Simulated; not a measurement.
## TiS (model structure) sheet: optical absorption

Wanted: the polarisability per area and the absorbance of a TiS (model structure) sheet. The cell was made here by substitution or stacking, whether or not such a phase is known.

Program: an electronic-structure code. Level of theory: DFT, PBE, plane-wave PAW, default files, scalar-relativistic, independent-particle optical response without local fields. Results are calculated unless marked as measured.

### 1. Starting point

The cell holds 4 atoms: 2 Ti and 2 S. Its edges and angles: a = 4.670 Å, b = 4.296 Å, c = 30.104 Å, α = 90.0°, β = 90.0°, γ = 90.0°. All Sn replaced by Ti in a single layer of SnS. Vacuum lies along c. The height across the vacuum is the one that the program set for its solve, not the one typed.

### 2. Relaxation

The structure was built or cut out here, so it is relaxed before any spectrum is computed.

This step: DFT, PBE, plane-wave PAW, default files, scalar-relativistic, relaxation.

The input, input.yaml:

```yaml
crystal:
  lattice:
    - [4.66970738, 0.0, 0.0]
    - [0.0, 4.2958291, 0.0]
    - [0.0, 0.0, 18.92544]
  atoms:
    - { symbol: Ti, position: [0.0, 0.0, 0.58327526] }
    - { symbol: Ti, position: [0.5, 0.5, 0.41672474] }
    - { symbol: S, position: [0.0991, 0.0, 0.43572629] }
    - { symbol: S, position: [0.5991, 0.5, 0.56427371] }
  periodic: [true, true, false]
kpoints:
  mp_grid: { grid: [6, 6, 1] }
scf:
  occupations: { method: fermi_dirac, width: 0.05 }
hamiltonian:
  xc: pbe
  pseudopotentials: { kind: paw }
output:
  forces: true
  stress: true
relax:
  f_tol: 0.02
  max_steps: 50
  cell: {}
```

Launch:

```bash
$ dft run input.yaml --threads 4 --pin off --max-ram 8192MiB --backend cpu --events-out ev --progress --plain --runs-dir out
```

Numbers of over 12 decimals in the logs are rounded to 6 here.

Output:

```text
Warning: crystal.periodic: the lattice vector that does not repeat stood 0.000° off the slab's normal, 18.925 Å along it as the deck builds it. The run solves the slab on a vector along the normal, 30.104 Å long, with every atom where it was (on the deck's vector they left 15.77 Å outside them, and the widest stretch free of ions among them is 2.43 Å). A fractional position that the run reports is one of the run's ce [...]
crystal.periodic: the lattice vector that does not repeat stood 0.000° off the slab's normal, 18.925 Å along it as the deck builds it. The run solves the slab on a vector along the normal, 30.104 Å long, with every atom where it was (on the deck's vector they left 15.77 Å outside them, and the widest stretch free of ions among them is 2.43 Å). A fractional position that the run reports is one of the run's cell, which [...]
band count auto-derived: 23, from the close of a first SCF at 22 (N_el = 36.0; filled up to band 18; 22 by the electrons, moments and atoms)
Engine: dft, aarch64-unknown-linux-gnu
Pseudopotentials: kind: paw
Pseudopotential: Ti, paw, valence charge 12, recommended cutoff 420 eV (normal), Ti.paw
Pseudopotential: S, paw, valence charge 6, recommended cutoff 420 eV (normal), S.paw
Functional definition: PBE
  parameter kappa = 0.804
  parameter beta = 0.066725
  exchange = pbe_x(kappa = kappa, mu = beta*pi^2/3)
  correlation = pbe_c(beta = beta)
Crystal: 4 atoms, lattice volume = 603.896 Å³
Basis set: ecut = 420 eV, 11817 PW (Γ), exchange–correlation on 64×60×432 points (8 copies of the dense FFT grid, shifted against one another)
Bands: 22, of which v1, the nominal top of the filled ones, is band 18 counted from 1 (17 counted from 0)
Symmetry: 4 space group operations
Space group: Pmn21 (ITA 31), of the structure as read, at distance tolerance 8.5e-5 Å
k-points: 16 of 36 (time reversal used)
Non-local potential: Ti, projectors of the file, l = 0: 3, l = 1: 2, l = 2: 3, l = 3: 1
Non-local potential: S, projectors of the file, l = 0: 2, l = 1: 2, l = 2: 2
PAW form: soft (Blöchl's): semilocal exchange-correlation on the pseudo side does not see the compensation charge
PAW one-centre angular grid: Ti, 590 points (default); XC on 64 Gauss nodes
PAW one-centre angular grid: S, 110 points (default); XC on 64 Gauss nodes
Initial density: superposition of atomic densities (neutral atoms: chi_scale 0, normalization atom), corrected by the library's trained network
Initial wavefunctions: pseudopotential atomic-orbital guess
Functional: x = pbe(κ = 0.804, μ = 0.219515), c = pbe(β = 0.066725)
SCF iter   1: F=—  HF=-6800.538901 eV  |F-HF|=—  |Δ(HF+E_count)|=         —  Δρ=3.19e-3  dr2=4.86e-2  ethr=1.77e-3  ⟨swp⟩=7.7  Hψ=1895  notcnv=0
preconditioner: auto → LDOS  [metal: Δε(μ)=0.005 eV  Ē_g=4.563 eV  σ=0.050 eV  W_gap=0.02  n_scr=56 (ndim 8)  ℏωp=6.8 eV  f_vac=0.744  D(μ)=21.03/eV (n_scr^D=164)  β→1.0]
SCF iter   2: F=—  HF=-6800.557298 eV  |F-HF|=—  |Δ(HF+E_count)|=   1.84e-2  Δρ=5.34e-3  dr2=7.35e-2  ethr=1.35e-4  ⟨swp⟩=3.1  Hψ=925  notcnv=0
SCF iter   3: F=—  HF=-6800.551745 eV  |F-HF|=—  |Δ(HF+E_count)|=   5.55e-3  Δρ=3.65e-3  dr2=3.93e-2  ethr=1.35e-4  ⟨swp⟩=2.8  Hψ=709  notcnv=0
SCF iter   4: F=—  HF=-6800.546249 eV  |F-HF|=—  |Δ(HF+E_count)|=   5.50e-3  Δρ=1.48e-3  dr2=7.79e-3  ethr=1.09e-4  ⟨swp⟩=1.6  Hψ=376  notcnv=0
SCF iter   5: F=—  HF=-6800.544786 eV  |F-HF|=—  |Δ(HF+E_count)|=   1.46e-3  Δρ=4.27e-4  dr2=9.21e-4  ethr=2.17e-5  ⟨swp⟩=2.7  Hψ=501  notcnv=0
SCF iter   6: F=—  HF=-6800.544753 eV  |F-HF|=—  |Δ(HF+E_count)|=   3.29e-5  Δρ=1.97e-4  dr2=1.79e-4  ethr=2.56e-6  ⟨swp⟩=2.3  Hψ=567  notcnv=0
SCF iter   7: F=—  HF=-6800.544805 eV  |F-HF|=—  |Δ(HF+E_count)|=   5.25e-5  Δρ=1.25e-4  dr2=5.01e-5  ethr=4.99e-7  ⟨swp⟩=2.6  Hψ=571  notcnv=0
SCF iter   8: F=—  HF=-6800.544984 eV  |F-HF|=—  |Δ(HF+E_count)|=   1.79e-4  Δρ=3.86e-5  dr2=5.37e-6  ethr=1.39e-7  ⟨swp⟩=2.8  Hψ=603  notcnv=0
SCF iter   9: F=—  HF=-6800.544989 eV  |F-HF|=—  |Δ(HF+E_count)|=   5.24e-6  Δρ=1.38e-5  dr2=7.59e-7  ethr=1.49e-8  ⟨swp⟩=3.2  Hψ=782  notcnv=0
SCF iter  10: F=—  HF=-6800.544990 eV  |F-HF|=—  |Δ(HF+E_count)|=   6.35e-7  Δρ=3.48e-6  dr2=1.06e-7  ethr=2.11e-9  ⟨swp⟩=2.7  Hψ=693  notcnv=0
SCF iter  11: F=-6800.544990 eV  HF=-6800.544990 eV  |F-HF|=1.92e-8  |Δ(HF+E_count)|=   3.28e-8  Δρ=1.52e-6  dr2=1.57e-8  ethr=2.78e-10  ⟨swp⟩=5.8  Hψ=1419  notcnv=0
SCF 1, on 22 bands, converged in 11 iterations: F = -6800.544990 eV; the run's SCF on all bands comes behind
  greatest PAW one-centre occupation: 0.999 electrons in one spin orbital (limit 2), on the Ti atom at site 1 (counted from 0), in its partial waves of l = 0
Bands: 23, of which v1, the nominal top of the filled ones, is band 18 counted from 1 (17 counted from 0)
Initial density: handed on by an earlier stage of this run
iter 1 solved again at ethr=3.72e-6 eV; its pass at ethr=3.10e-3 eV (dr2=1.34e-3 eV) is discarded
SCF iter   1: F=—  HF=-6800.545001 eV  |F-HF|=—  |Δ(HF+E_count)|=         —  Δρ=9.69e-6  dr2=4.00e-7  ethr=3.72e-6  ⟨swp⟩=4.0  Hψ=5889  notcnv=0
automatic band count: the SCF goes on with 28 bands, as 23 were too few: the levels above may hold too much charge
eigensolver tolerance schedule: the retry pair's looser diagonalisation over-reported the residual by 3355.08 of it (diagonalisation noise at an unbounded share of the residual, at the tolerance the schedule requests for it); recorded, not acted on — ethr = c·dr2/N_el stays at c = 1.0e-1
preconditioner: auto → LDOS  [metal: Δε(μ)=0.020 eV  Ē_g=5.028 eV  σ=0.050 eV  W_gap=0.10  n_scr=56 (ndim 8)  ℏωp=6.8 eV  f_vac=0.743  D(μ)=20.69/eV (n_scr^D=162)  β→1.0]
SCF iter   2: F=—  HF=-6800.545059 eV  |F-HF|=—  |Δ(HF+E_count)|=   5.78e-5  Δρ=1.50e-5  dr2=5.68e-7  ethr=1.11e-9  ⟨swp⟩=4.2  Hψ=1162  notcnv=0
SCF iter   3: F=—  HF=-6800.545059 eV  |F-HF|=—  |Δ(HF+E_count)|=   2.73e-8  Δρ=9.52e-6  dr2=2.49e-7  ethr=1.11e-9  ⟨swp⟩=2.0  Hψ=730  notcnv=0
SCF iter   4: F=-6800.545059 eV  HF=-6800.545059 eV  |F-HF|=1.29e-8  |Δ(HF+E_count)|=   1.82e-8  Δρ=2.91e-6  dr2=2.99e-8  ethr=2.78e-10  ⟨swp⟩=3.9  Hψ=1474  notcnv=0
SCF 2 converged in 4 iterations: F = -6800.545059 eV  dr2 = 2.99e-8
relax step   1: F+E_penalty+E_count = -6800.54505881 eV  Δ(F+E_penalty+E_count) = +0.000e0 eV  max|allowed force component| = 2.576e0 eV/Å  Δτ_max = 0.0000 Å  P = -10.951 N/m  Ω = 603.896 Å³  fix = [c, alpha, beta]  reactions: c +0.000 N/m  (15 SCF iters, dr2 threshold 1.00e-7 eV, accepted)
Crystal: 4 atoms, lattice volume = 586.077 Å³
[...]
relax step  12: F+E_penalty+E_count = -6808.47154166 eV  Δ(F+E_penalty+E_count) = -7.497e-1 eV  max|allowed force component| = 8.387e-1 eV/Å  Δτ_max = 0.1713 Å  P = -0.347 N/m  Ω = 334.102 Å³  energy of the carried Pulay correction = +1.921e-3 eV  fix = [c, alpha, beta]  reactions: c +0.000 N/m  (8 SCF iters, dr2 threshold 4.00e-7 eV, accepted)
relax step  13: F+E_penalty+E_count = -6808.68346337 eV  Δ(F+E_penalty+E_count) = -2.119e-1 eV  max|allowed force component| = 9.084e-2 eV/Å  Δτ_max = 0.0583 Å  P = -0.936 N/m  Ω = 335.105 Å³  energy of the carried Pulay correction = +1.912e-3 eV  fix = [c, alpha, beta]  reactions: c +0.000 N/m  (7 SCF iters, dr2 threshold 4.00e-7 eV, accepted)
relax step  14: F+E_penalty+E_count = -6808.69976683 eV  Δ(F+E_penalty+E_count) = -1.630e-2 eV  max|allowed force component| = 1.233e-1 eV/Å  Δτ_max = 0.0184 Å  P = +0.255 N/m  Ω = 330.494 Å³  energy of the carried Pulay correction = +1.954e-3 eV  fix = [c, alpha, beta]  reactions: c +0.000 N/m  (6 SCF iters, dr2 threshold 4.00e-7 eV, accepted)
relax step  15: F+E_penalty+E_count = -6808.70613042 eV  Δ(F+E_penalty+E_count) = -6.364e-3 eV  max|allowed force component| = 6.608e-2 eV/Å  Δτ_max = 0.0269 Å  P = +0.048 N/m  Ω = 328.988 Å³  energy of the carried Pulay correction = +1.968e-3 eV  fix = [c, alpha, beta]  reactions: c +0.000 N/m  (6 SCF iters, dr2 threshold 4.00e-7 eV, accepted)
relax step  16: F+E_penalty+E_count = -6808.70546924 eV  Δ(F+E_penalty+E_count) = +6.612e-4 eV  max|allowed force component| = 1.341e-1 eV/Å  Δτ_max = 0.0270 Å  P = -0.103 N/m  Ω = 327.413 Å³  energy of the carried Pulay correction = +1.982e-3 eV  fix = [c, alpha, beta]  (6 SCF iters, dr2 threshold 2.73e-7 eV, rejected (line search))
relax step  17: F+E_penalty+E_count = -6808.70711169 eV  Δ(F+E_penalty+E_count) = -9.813e-4 eV  max|allowed force component| = 4.323e-2 eV/Å  Δτ_max = 0.0131 Å  P = -0.091 N/m  Ω = 328.662 Å³  energy of the carried Pulay correction = +1.971e-3 eV  fix = [c, alpha, beta]  reactions: c +0.000 N/m  (9 SCF iters, accepted)
relax step  18: F+E_penalty+E_count = -6808.70730973 eV  Δ(F+E_penalty+E_count) = -1.980e-4 eV  max|allowed force component| = 1.635e-3 eV/Å  Δτ_max = 0.0037 Å  P = +0.002 N/m  Ω = 328.167 Å³  energy of the carried Pulay correction = +1.975e-3 eV  fix = [c, alpha, beta]  reactions: c +0.000 N/m  (5 SCF iters, dr2 threshold 1.17e-7 eV, accepted)
Basis set: ecut = 420 eV, 6493 PW (Γ), exchange–correlation on 48×48×432 points (8 copies of the dense FFT grid, shifted against one another)
Initial wavefunctions: pseudopotential atomic-orbital guess (no wavefunctions were taken with the density)
iter 1 solved again at ethr=3.54e-7 eV; its pass at ethr=3.10e-3 eV (dr2=1.27e-4 eV) is discarded
SCF iter   1: F=—  HF=-6808.703748 eV  |F-HF|=—  |Δ(HF+E_count)|=         —  Δρ=1.32e-4  dr2=6.28e-6  ethr=3.54e-7  ⟨swp⟩=5.8  Hψ=5351  notcnv=0
preconditioner: auto → LDOS  [metal: Δε(μ)=0.082 eV  Ē_g=8.123 eV  σ=0.050 eV  W_gap=0.34  n_scr=18 (ndim 8)  ℏωp=9.2 eV  f_vac=0.764  D(μ)=4.95/eV (n_scr^D=14)  β→1.0]
SCF iter   2: F=—  HF=-6808.703871 eV  |F-HF|=—  |Δ(HF+E_count)|=   1.23e-4  Δρ=3.39e-5  dr2=3.08e-6  ethr=1.75e-8  ⟨swp⟩=3.0  Hψ=871  notcnv=0
SCF iter   3: F=—  HF=-6808.703950 eV  |F-HF|=—  |Δ(HF+E_count)|=   7.91e-5  Δρ=7.24e-6  dr2=2.64e-7  ethr=8.55e-9  ⟨swp⟩=2.8  Hψ=788  notcnv=0
SCF iter   4: F=—  HF=-6808.703950 eV  |F-HF|=—  |Δ(HF+E_count)|=   4.16e-7  Δρ=4.02e-6  dr2=7.38e-8  ethr=7.33e-10  ⟨swp⟩=4.4  Hψ=1205  notcnv=0
SCF iter   5: F=—  HF=-6808.703951 eV  |F-HF|=—  |Δ(HF+E_count)|=   5.76e-8  Δρ=2.02e-6  dr2=1.33e-8  ethr=2.05e-10  ⟨swp⟩=2.1  Hψ=618  notcnv=0
SCF iter   6: F=—  HF=-6808.703951 eV  |F-HF|=—  |Δ(HF+E_count)|=   1.56e-8  Δρ=4.64e-7  dr2=8.04e-10  ethr=3.69e-11  ⟨swp⟩=3.8  Hψ=949  notcnv=0
SCF iter   7: F=—  HF=-6808.703951 eV  |F-HF|=—  |Δ(HF+E_count)|=   2.65e-9  Δρ=8.83e-8  dr2=2.61e-11  ethr=2.23e-12  ⟨swp⟩=3.5  Hψ=847  notcnv=0
SCF iter   8: F=-6808.703951 eV  HF=-6808.703951 eV  |F-HF|=1.16e-10  |Δ(HF+E_count)|=  3.03e-10  Δρ=1.20e-8  dr2=4.78e-13  ethr=1.00e-12  ⟨swp⟩=13.6  Hψ=2909  notcnv=0
SCF 20 converged in 8 iterations: F = -6808.703951 eV  dr2 = 4.78e-13
relax step  19: F+E_penalty+E_count = -6808.70395053 eV  Δ(F+E_penalty+E_count) = +3.359e-3 eV  max|allowed force component| = 1.510e-3 eV/Å  Δτ_max = 0.0000 Å  P = +0.007 N/m  Ω = 328.167 Å³  fix = [c, alpha, beta]  reactions: c +0.000 N/m  stress off target by 7.46e-3 N/m on what of the cell is left free  SCF on the basis re-selected at this cell (its energy is not comparable with the rows above)  (8 SCF iters)
basis re-selected at this cell: Δ(F+E_penalty+E_count) = +3.359e-3 eV, ΔP = +0.004 N/m vs the last step (what re-selecting the basis moved, of the pressure what is left beyond the Pulay correction that the steps carried, after the strain that the cell walked since its last selection, with what the two solves' SCF thresholds leave and, on support functions, any second-order correction that the steps lacked; it is no measure of the basis error at this ecutwfc). The dense FFT grid was sized anew with the basis: this SCF ran on 24×24×216 points, the steps before it on 32×30×216, so part of this shift can come from that change (see relax.cell in the input reference). [rest of the remark cut]
SCF converged after 8 iterations
Free energy (F): -6808.703951 eV
Harris-Foulkes:  -6808.703951 eV  (|F-HF|=1.16e-10)
Internal energy: -6808.666062 eV  (E = F + TS)
E sigma→0 (E₀):  -6808.685006 eV
Entropy (-TS):   -0.037889 eV (-9.472 meV/atom)
Fermi energy:    -3.937567 eV
--- Per-component energies (eV) ---
  E_band       = -893.051617
  E_kinetic    = 764.817953
  E_local      = -66944.212110  (includes V_loc(G=0)·N_el)
  E_nonlocal   = 73.669312
  E_hartree    = 32994.088344
  E_xc         = -392.070010
  E_vxc        = -422.734964  (∫ρ·V_xc dr)
  E_paw        = -3296.687662  (= ΣΔE_a)
  E_vpaw       = -352.768733  (= ΣTr[D̂ρ^β])
  E_aug_tail   = 0.000248  (compensation charges beyond the density's cutoff)
  E_ewald      = 29991.727864
  E_smearing   = -0.037889  (= −TS)
  E_closure    = -0.000000  (closes the sum)
  Σ components = -6808.703951   (vs F -6808.703951, Δ=0.00e0)
--- Forces (eV/Å), atoms counted from 1 ---
  atom   1  Ti     0.00003733    -0.00000000     0.00150979
  atom   2  Ti     0.00003733    -0.00000000    -0.00150979
  atom   3  S     -0.00003732     0.00000000     0.00076674
  atom   4  S     -0.00003732     0.00000000    -0.00076674
  max |Σ_I F_I| component: 2.71e-8 eV/Å
--- 2D stress c σ (N/m, compression-positive) ---
        0.005688      -0.000000       0.000000
       -0.000000       0.007462       0.000000
        0.000000       0.000000       0.000000
  P = ½ c Tr σ = 0.0066 N/m
--- Band table (eV; the first three rows and the last of 16) ---
  k-point 0: bands = [... 14 lower, -6.6391, -6.5341, -6.5336, -4.6122, -3.9600, -3.8423, -3.8421, -2.6889, ... 6 higher]
  k-point 1: bands = [... 14 lower, -7.3045, -6.8288, -5.6059, -4.2089, -3.9691, -3.8565, -3.3806, -2.8902, ... 6 higher]
  k-point 2: bands = [... 14 lower, -7.7692, -7.4628, -5.0832, -3.9384, -3.6645, -3.5622, -2.8512, -2.6411, ... 6 higher]
  k-point 15: bands = [... 14 lower, -7.9880, -7.9880, -5.7223, -5.7223, -2.6137, -2.6137, -2.0010, -2.0010, ... 6 higher]
  the weakly bound empty levels are not read free of the cell's end (no_gap_told)
--- Relaxed structure (18 steps of the walk, 17 accepted, 1 SCFs on fresh bases) ---
  F+E_penalty+E_count = -6808.70395053 eV   max|allowed force component| = 1.510e-3 eV/Å   (the final SCF, on the basis selected at the relaxed cell)
  cell:  # Å, volume = 328.1670 Å³
    - [3.301736, 0.0, 0.0]
    - [0.0, 3.301620, 0.0]
    - [0.0, 0.0, 30.104084]
  atoms:
    - { symbol: Ti, position: [0.049549, 0, 0.342417] }
    - { symbol: Ti, position: [0.549549, 0.500000, 0.286250] }
    - { symbol: S, position: [0.049551, 0, 0.258596] }
    - { symbol: S, position: [0.549551, 0.500000, 0.370071] }
```

Run time: 85 s. Hardware: 4 threads of Arm Neoverse V2, shared host; peak memory 0.9 GiB.

With the open boundary the program solves in a cell lengthened to 30.1 Å along the normal; volumes below are of that cell.

The steps of the relaxation:

```csv
step,energy less that of the first step (eV),largest force component (eV/Å),volume (Å³)
1,0.0000,2.5761,603.90
2,-1.5171,2.3752,586.08
3,-2.8847,1.7469,568.91
4,-3.9633,1.0779,547.12
5,-4.6862,0.7560,527.14
6,-5.1426,0.3417,506.96
7,-5.4554,0.1575,475.31
8,-5.5734,0.2942,442.23
9,-5.6785,0.3742,421.79
10,-6.2065,1.2635,392.35
11,-7.1767,1.1518,367.19
12,-7.9265,0.8387,334.10
13,-8.1384,0.0908,335.11
14,-8.1547,0.1233,330.49
15,-8.1611,0.0661,328.99
16,-8.1604,0.1341,327.41
17,-8.1621,0.0432,328.66
18,-8.1623,0.0016,328.17
19*,-8.1589,0.0015,328.17
```

Relaxation steps marked * repeat the geometry before them on a plane-wave basis chosen anew for their cell, so energy and pressure can jump there. Relaxation step 16 was tried and not accepted.

Forces are held to the 4 operations that the run works with; a distortion that breaks them can't arise in this run.

```csv
cell as run,before,after,change
a (Å),4.670,3.302,-29.3 %
b (Å),4.296,3.302,-23.1 %
```

The atoms that moved most (Å, along periodic axes as changes of fractional coordinates times the final cell, across vacuum about the mean position):

```csv
atom,dx,dy,dz,length
Ti1,0.164,0.000,-0.731,0.749
Ti2,0.164,0.000,0.731,0.749
S4,-0.164,0.000,0.462,0.490
S3,-0.164,0.000,-0.462,0.490
```

Final coordinates:

```xyz
4
Lattice="3.3017 0.0000 0.0000 0.0000 3.3016 0.0000 0.0000 0.0000 30.1041" Properties=species:S:1:pos:R:3
Ti    0.1636    0.0000   10.3082
Ti    1.8145    1.6508    8.6173
S     0.1636    0.0000    7.7848
S     1.8145    1.6508   11.1407
```

The relaxation ends with a largest force component of 0.0015 eV/Å.

(Continued in part 2 of 2.)

[Logs are printed without paths, hosts, clocks, repeated set-up lines and the standing remarks that a program may print on its own settings, such as how far it seeks lower states.]

[Hosts, paths, dates, database ids (printed as entryN), source tags and the programs' standing remarks are cut or masked in the printed files.]
